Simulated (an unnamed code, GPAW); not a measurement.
# Bands by layer and vacuum level of the (110) face of zinc-blende SiC (16-atom slab), part 2 of 3

Aim: the bands that angle-resolved photoemission would see on the (110) face of zinc-blende SiC (16-atom slab), and the vacuum level.

The unnamed code and GPAW 26.7.0; DFT, PBE, plane-wave PAW, default files, scalar-relativistic (the session's first sound run).

So far, gap on the k-mesh (eV): step 2 (the crystal that the slab is cut from) 1.36.

### Step 4. Bands by layer (continued)

Sums over each group's atoms; a table of it gives point samples, which can step over narrow peaks. Table of DOS of the group by E, zero at the valence-band maximum; 7 of 20 lines; values in states/eV:

| E (eV) | other layers: C 2p | middle: C 2p | other layers: Si 3p | layer 2: C 2p | layer 3: C 2p | middle: Si 3p | layer 1: C 2p |
| --- | --- | --- | --- | --- | --- | --- | --- |
| -16 | 1.7e-4 | 5.2e-5 | 5.4e-4 | 4.5e-5 | 3.5e-5 | 2.2e-4 | 8.5e-5 |
| -14 | 0.0671 | 0.0420 | 0.202 | 0.0213 | 0.0259 | 0.147 | 0.0199 |
| -12 | 0.119 | 0.0835 | 0.520 | 0.0446 | 0.0323 | 0.366 | 0.0426 |
| -10 | 0 | 0 | 2.3e-5 | 0 | 0 | 1.0e-5 | 0 |
| -8 | 0.681 | 0.721 | 0.323 | 0.256 | 0.283 | 0.294 | 0.143 |
| -6 | 0.437 | 0.311 | 0.206 | 0.188 | 0.128 | 0.125 | 0.120 |
| -4 | 1.55 | 1.14 | 0.845 | 0.550 | 0.539 | 0.564 | 0.461 |
| -2 | 2.10 | 1.56 | 0.702 | 0.647 | 0.853 | 0.472 | 0.605 |
| 0 | 1.03 | 0.0539 | 0.0754 | 0.120 | 0.107 | 0.0157 | 0.805 |
| 2 | 0.201 | 0.0526 | 0.688 | 0.0623 | 0.0248 | 0.164 | 0.113 |
| 4 | 0.280 | 0.242 | 0.497 | 0.0925 | 0.0932 | 0.413 | 0.0947 |

This run's widths, added to any smearing of the DOS itself: Gaussian 0.15 eV, Lorentzian 0.1 eV plus 0.03 an eV of depth. The intensity by binding energy, zero at the valence-band maximum; values in % of the maximum within 13 eV:

| binding energy (eV) | 21.2 eV | 40.8 eV | 1486.7 eV | 5414.7 eV |
| --- | --- | --- | --- | --- |
| -1 | 1.46 | 1.46 | 0.691 | 0.480 |
| 0 | 39.8 | 42.6 | 9.34 | 5.08 |
| 1 | 29.1 | 25.3 | 6.40 | 3.43 |
| 2 | 95.6 | 84.7 | 25.8 | 13.4 |
| 3 | 95.6 | 88.0 | 37.7 | 22.3 |
| 4 | 72.4 | 68.0 | 42.1 | 28.9 |
| 5 | 51.8 | 49.5 | 39.9 | 29.9 |
| 6 | 27.6 | 28.1 | 33.0 | 27.6 |
| 7 | 41.2 | 42.8 | 67.9 | 63.7 |
| 8 | 35.2 | 34.8 | 59.4 | 57.9 |
| 9 | 5.05 | 5.78 | 10.3 | 9.13 |
| 10 | 2.16 | 4.85 | 12.1 | 8.84 |
| 11 | 8.47 | 28.0 | 78.5 | 54.5 |
| 12 | - | 30.0 | 97.5 | 76.6 |
| 13 | - | 20.1 | 70.0 | 58.3 |
| 14 | - | 13.3 | 50.8 | 44.2 |
| 15 | - | 7.72 | 33.8 | 30.7 |
| 16 | - | 1.90 | 8.22 | 7.47 |
| 17 | - | 0.703 | 2.47 | 2.15 |

Maxima picked by a test of local sharpness, so broad peaks and shoulders can be missing; peaks within 0.45 eV of a curve's cut are left out. Valence peaks, by row:

| photon energy (eV) | binding energy (eV) | height (% of the maximum within 13 eV) | main shell | its share (%) |
| --- | --- | --- | --- | --- |
| 21.2 | 7.558 | 55.28 | C 2p | 93.05 |
| 21.2 | 5.408 | 51.52 | C 2p | 93.64 |
| 21.2 | 3.758 | 83.75 | C 2p | 95.65 |
| 21.2 | 2.808 | 100 | C 2p | 96.87 |
| 21.2 | 0.3081 | 95.68 | C 2p | 97.96 |
| 40.8 | 11.81 | 31.12 | C 2s | 67.12 |
| 40.8 | 7.508 | 55.07 | C 2p | 77.07 |
| 40.8 | 5.408 | 49.7 | C 2p | 81.18 |
| 40.8 | 3.758 | 78.35 | C 2p | 86.91 |
| 40.8 | 2.808 | 91.68 | C 2p | 90.46 |
| 40.8 | 0.3081 | 100 | C 2p | 93.95 |
| 1487 | 11.86 | 99.5 | C 2s | 54.92 |
| 1487 | 7.508 | 100 | Si 3s | 79.9 |
| 1487 | 5.458 | 44.13 | Si 3s | 45.95 |
| 1487 | 4.858 | 40.37 | Si 3s | 45.44 |
| 1487 | 3.808 | 45.3 | Si 3p | 37.1 |
| 1487 | 2.958 | 37.83 | Si 3p | 45.79 |
| 1487 | 0.3081 | 19.54 | C 2s | 47.61 |
| 5415 | 11.91 | 77.47 | Si 3s | 52.93 |
| 5415 | 7.508 | 100 | Si 3s | 90.55 |
| 5415 | 5.458 | 33.62 | Si 3s | 68.15 |
| 5415 | 3.808 | 30.21 | Si 3s | 62.41 |
| 5415 | 3.058 | 22.44 | Si 3s | 57.22 |
| 5415 | 0.3081 | 10.25 | C 2s | 55.71 |

The planar mean, electrostatic potential oscillates, so the rows of the table below give means over windows of 1.49 Å about each position, cut where the curve ends. Its maxima inside the range that stand out by 2 % of the span (Å: eV): 7.3: -6.49, 8.8: -2.81, 10.4: -3.56, 11.9: -3.49, 13.4: -3.56, 15.0: -2.81, 16.5: -6.49. Its minima: 6.5: -11.1, 8.0: -12.7, 9.5: -12.3, 11.1: -12.5, 12.6: -12.5, 14.3: -12.3, 15.8: -12.7, 17.2: -11.1.

From the valence-band maximum. Planar mean, electrostatic potential against z; means over each step:

| z (Å) | planar mean, electrostatic potential (eV) |
| --- | --- |
| 0.74 | 5.54 |
| 2.23 | 5.54 |
| 3.72 | 5.52 |
| 5.21 | 4.05 |
| 6.70 | -7.89 |
| 8.19 | -8.34 |
| 9.68 | -8.07 |
| 11.17 | -8.21 |
| 12.66 | -8.21 |
| 14.15 | -8.06 |
| 15.64 | -8.47 |
| 17.13 | -7.64 |
| 18.62 | 4.26 |
| 20.11 | 5.53 |
| 21.60 | 5.54 |
| 23.09 | 5.54 |

The intensity has structure finer than the step of the table below, so its rows give means over 0.5 eV, whole bins alone (the curve runs from -17.5 to 1.47 eV). Peaks (eV: height): C K -7.43: 46.8, -2.43: 99.9, -0.33: 58.0; C K, E along x -7.53: 47.3, -2.63: 97.1, -0.33: 73.2; C K, E along y -7.43: 53.1, -2.43: 101; C K, E along z -7.43: 40.1, -2.43: 103, -0.33: 83.2; Si K-beta -11.53: 54.2, -3.13: 100.0.

Shapes are the site's partial DOS without matrix elements, which overweights lines from ligand s bands. Table of intensity by emission energy less the core level's binding energy, zero at the valence-band maximum; means over each step; 7 of 9 lines; values in % of the unpolarised maximum:

| emission energy less the core level's binding energy (eV) | C K | C K, E along x | C K, E along y | C K, E along z | Si K-beta | Si K-beta, E along x | Si K-beta, E along y |
| --- | --- | --- | --- | --- | --- | --- | --- |
| -17.0 | 0.224 | 0.218 | 0.228 | 0.225 | 2.18 | 2.18 | 2.34 |
| -16.5 | 0.297 | 0.287 | 0.297 | 0.308 | 3.07 | 3.06 | 3.26 |
| -16.0 | 0.477 | 0.451 | 0.462 | 0.518 | 4.85 | 4.83 | 5.12 |
| -15.5 | 0.888 | 0.833 | 0.842 | 0.988 | 8.21 | 8.20 | 8.64 |
| -15.0 | 1.55 | 1.47 | 1.47 | 1.71 | 13.1 | 13.2 | 13.9 |
| -14.5 | 2.35 | 2.25 | 2.24 | 2.56 | 18.8 | 19.1 | 20.2 |
| -14.0 | 3.11 | 3.03 | 3.04 | 3.28 | 24.6 | 25.1 | 26.7 |
| -13.5 | 3.83 | 3.73 | 3.79 | 3.96 | 30.5 | 31.2 | 33.5 |
| -13.0 | 4.51 | 4.38 | 4.47 | 4.68 | 37.3 | 37.9 | 41.0 |
| -12.5 | 5.01 | 4.94 | 4.98 | 5.12 | 44.6 | 45.3 | 49.3 |
| -12.0 | 5.16 | 5.09 | 5.06 | 5.34 | 51.3 | 51.8 | 57.0 |
| -11.5 | 4.63 | 4.49 | 4.50 | 4.89 | 53.8 | 54.0 | 60.8 |
| -11.0 | 3.49 | 3.28 | 3.36 | 3.82 | 48.4 | 47.8 | 56.3 |
| -10.5 | 2.29 | 2.10 | 2.26 | 2.52 | 33.8 | 32.0 | 40.6 |
| -10.0 | 1.81 | 1.75 | 2.00 | 1.68 | 19.0 | 17.6 | 23.1 |
| -9.5 | 2.69 | 2.71 | 3.44 | 1.91 | 13.1 | 12.3 | 15.8 |
| -9.0 | 6.51 | 6.67 | 8.71 | 4.16 | 15.3 | 14.5 | 18.5 |
| -8.5 | 16.8 | 17.5 | 20.3 | 12.6 | 23.7 | 22.4 | 27.1 |
| -8.0 | 34.5 | 35.9 | 39.2 | 28.3 | 34.1 | 32.5 | 36.3 |
| -7.5 | 45.8 | 46.4 | 51.8 | 39.1 | 39.8 | 38.5 | 40.5 |
| -7.0 | 40.6 | 40.5 | 44.4 | 36.9 | 39.9 | 39.3 | 38.9 |
| -6.5 | 31.7 | 31.0 | 34.6 | 29.5 | 39.0 | 39.1 | 38.4 |
| -6.0 | 32.4 | 31.7 | 36.4 | 28.9 | 45.0 | 45.9 | 45.9 |
| -5.5 | 43.9 | 43.4 | 47.3 | 41.0 | 59.4 | 60.7 | 59.6 |
| -5.0 | 52.2 | 51.6 | 56.2 | 48.7 | 71.0 | 72.2 | 71.0 |
| -4.5 | 59.2 | 59.0 | 64.3 | 54.3 | 79.7 | 81.1 | 79.5 |
| -4.0 | 71.7 | 69.8 | 76.6 | 68.7 | 90.5 | 92.2 | 89.3 |
| -3.5 | 83.2 | 80.1 | 90.0 | 79.5 | 98.1 | 98.7 | 97.9 |
| -3.0 | 93.6 | 91.3 | 98.3 | 91.2 | 99.4 | 97.8 | 98.8 |
| -2.5 | 99.4 | 96.3 | 100 | 102 | 92.6 | 89.4 | 90.1 |
| -2.0 | 93.4 | 89.5 | 96.5 | 94.1 | 75.2 | 71.9 | 73.8 |
| -1.5 | 70.4 | 71.0 | 76.8 | 63.3 | 51.2 | 49.1 | 51.4 |
| -1.0 | 47.8 | 52.4 | 46.5 | 44.6 | 31.3 | 28.9 | 30.8 |
| -0.5 | 54.9 | 68.1 | 23.2 | 73.3 | 22.2 | 18.6 | 19.5 |
| 0.0 | 40.5 | 49.6 | 10.0 | 62.0 | 14.3 | 11.6 | 12.3 |
| 0.5 | 10.5 | 11.9 | 2.92 | 16.6 | 6.97 | 5.90 | 6.38 |
| 1.0 | 1.95 | 2.11 | 1.12 | 2.62 | 3.78 | 3.42 | 3.61 |

Window up to 5.7 eV. Shell moments, by row:

| element | shell | occupied states an atom | centre of occupied part (eV) | rms width of occupied part (eV) | centre up to the window's top (eV) | rms width up to the window's top (eV) |
| --- | --- | --- | --- | --- | --- | --- |
| C | 2s | 1.184 | -10.44 | 3.538 | -8.259 | 6.091 |
| C | 2p | 3.797 | -3.956 | 2.752 | -3.204 | 3.502 |
| Si | 3s | 0.9194 | -9.301 | 3.723 | -6.684 | 6.317 |
| Si | 3p | 2.003 | -6.421 | 4.081 | -3.37 | 5.739 |

Shapes are the site's partial DOS without matrix elements, which overweights lines from ligand s bands. Emission peaks, by row:

| line | energy (eV) | height (%) |
| --- | --- | --- |
| C K | -7.458 | 46.87 |
| C K | -2.458 | 100 |
| C K | -0.3581 | 58.32 |
| C K, E along x | -7.508 | 47.42 |
| C K, E along x | -2.608 | 97.16 |
| C K, E along x | -0.3581 | 73.55 |
| C K, E along y | -7.458 | 53.18 |
| C K, E along y | -2.408 | 100.6 |
| C K, E along z | -7.408 | 40.19 |
| C K, E along z | -2.408 | 102.9 |
| C K, E along z | -0.3081 | 83.45 |
| Si K-beta | -11.56 | 54.19 |
| Si K-beta | -7.308 | 40.44 |
| Si K-beta | -3.108 | 100 |
| Si K-beta, E along x | -11.56 | 54.42 |
| Si K-beta, E along x | -7.208 | 39.54 |
| Si K-beta, E along x | -3.358 | 99.3 |
| Si K-beta, E along y | -11.46 | 61.18 |
| Si K-beta, E along y | -7.458 | 40.8 |
| Si K-beta, E along y | -3.208 | 100.1 |
| Si K-beta, E along z | -11.61 | 47.18 |
| Si K-beta, E along z | -7.108 | 41.72 |
| Si K-beta, E along z | -2.858 | 102.5 |
| Si L2,3 | -12.21 | 52.61 |
| Si L2,3 | -7.508 | 100 |

The spectra weight each projected shell by its atomic cross section (Dirac–Hartree–Slater) and angular factor, for unpolarised light with the analyser at 60° from the beam. Broadening, on top of any smearing of the DOS itself: a Gaussian of 0.15 eV and a Lorentzian of 0.1 eV plus 0.03 times the binding energy (full widths), Fermi edge at 300 K. Each atom is damped by exp[−depth/(λ cos θ)], θ = 0° from the normal, λ from the universal curve. Curves are cut 10 eV under the photon energy, above any shell that the free atom's threshold puts out of reach, or at the lower edge of the window: 11.2 eV at 21.2 eV, 17.6 eV at 40.8 eV, 17.6 eV at 1486.7 eV and 17.6 eV at 5414.7 eV. Dipole terms alone, which is rough above 3 keV; no background, satellites or final-state effects.

How the area divides among the shells (%):

| shell | 21.2 eV | 40.8 eV | 1486.7 eV | 5414.7 eV |
| --- | --- | --- | --- | --- |
| C 2s | 2.8 | 15.8 | 35.0 | 27.1 |
| C 2p | 94.4 | 73.8 | 3.2 | 0.7 |
| Si 3s | 0.7 | 4.2 | 46.2 | 65.6 |
| Si 3p | 2.1 | 6.2 | 15.7 | 6.5 |

Cross sections used, in Mb an electron:

| shell | 21.2 eV | 40.8 eV | 1486.7 eV | 5414.7 eV |
| --- | --- | --- | --- | --- |
| C 2s | 0.58 | 0.56 | 3.1e-4 | 6.8e-6 |
| C 2p | 2.7 | 0.84 | 9.8e-6 | 5.9e-8 |
| Si 3s | 0.13 | 0.19 | 5.3e-4 | 2.1e-5 |
| Si 3p | 0.15 | 0.14 | 8.8e-5 | 1.1e-6 |

Regions along c: top from 15.0 to 21.3 Å, middle from 9.6 to 14.2 Å.

States with weight above 0.08 nearest the zero at X of the zone, within the window kept, -7.7 to 1.8 eV (levels that the program groups as degenerate share a row):

| E (eV) | weight, total | weight, top | weight, middle |
| --- | --- | --- | --- |
| -5.34 | 2.00 | 0.58 | 0.69 |
| -3.95 | 2.00 | 0.46 | 0.81 |
| -2.45 | 2.00 | 0.68 | 0.42 |
| -2.29 | 2.00 | 0.48 | 0.77 |
| -2.25 | 2.00 | 0.55 | 0.82 |
| -2.06 | 2.00 | 0.47 | 0.76 |
| -1.93 | 2.00 | 0.58 | 0.63 |
| -1.72 | 2.00 | 0.22 | 1.22 |
| -1.62 | 2.00 | 0.20 | 1.13 |
| -0.44 | 2.00 | 0.87 | 0.14 |

States with weight above 0.08 nearest the zero at Γ of the zone, within the window kept, -7.7 to 1.8 eV (levels that the program groups as degenerate share a row):

| E (eV) | weight, total | weight, top | weight, middle |
| --- | --- | --- | --- |
| -2.13 | 1.00 | 0.21 | 0.41 |
| -1.56 | 1.00 | 0.18 | 0.55 |
| -1.48 | 1.00 | 0.29 | 0.27 |
| -1.46 | 1.00 | 0.18 | 0.49 |
| -1.03 | 1.00 | 0.35 | 0.28 |
| -0.68 | 1.00 | 0.24 | 0.31 |
| -0.51 | 1.00 | 0.07 | 0.68 |
| -0.44 | 1.00 | 0.39 | 0.15 |
| -0.25 | 1.00 | 0.33 | 0.24 |
| 1.37 | 1.00 | 0.20 | 0.47 |

States with weight above 0.08 nearest the zero at Y of the zone, within the window kept, -7.7 to 1.8 eV (levels that the program groups as degenerate share a row):

| E (eV) | weight, total | weight, top | weight, middle |
| --- | --- | --- | --- |
| -4.84 | 2.00 | 0.64 | 0.54 |
| -4.43 | 2.00 | 0.30 | 1.07 |
| -3.97 | 2.00 | 0.32 | 1.05 |
| -3.74 | 2.00 | 0.28 | 1.19 |
| -3.47 | 2.00 | 0.37 | 0.91 |
| -2.93 | 2.00 | 0.71 | 0.33 |
| -2.31 | 2.00 | 0.52 | 0.74 |
| -0.28 | 2.00 | 0.90 | 0.12 |
| 0.39 | 2.00 | 0.79 | 0.33 |
| 1.78 | 2.00 | 0.30 | 1.06 |

States with weight above 0.08 nearest the zero at S of the zone, within the window kept, -7.7 to 1.8 eV (levels that the program groups as degenerate share a row):

| E (eV) | weight, total | weight, top | weight, middle |
| --- | --- | --- | --- |
| -7.38 | 2.00 | 0.39 | 0.90 |
| -5.24 | 2.00 | 0.28 | 1.13 |
| -4.76 | 2.00 | 0.40 | 0.90 |
| -3.98 | 2.00 | 0.56 | 0.52 |
| -3.50 | 2.00 | 0.61 | 0.55 |
| -2.65 | 2.00 | 0.52 | 0.80 |
| -2.34 | 2.00 | 0.49 | 0.82 |
| -1.73 | 2.00 | 0.35 | 1.00 |
| 0.00 | 2.00 | 0.85 | 0.15 |
| 1.72 | 2.00 | 0.89 | 0.09 |

The largest force component on a free atom is 0.024 eV/Å, so the atoms are at rest for these settings too.

The run (unnamed code, SCF, states at listed k-points and DOS, PBE, SiC, 16 atoms, k-mesh 10×12×1, cutoff 420 eV) took 20 s on 8 threads of Arm Neoverse V2, shared host.

(Part 2 of 3 ends here.)

[Hosts, paths, dates, database ids (printed as entryN), source tags and the programs' standing remarks are cut or masked in the printed files.]

[Maps of the electrostatic potential energy from the unnamed code leave out the sawtooth potential of an applied field or a dipole correction, so their vacuum need not be flat; work functions include it.]
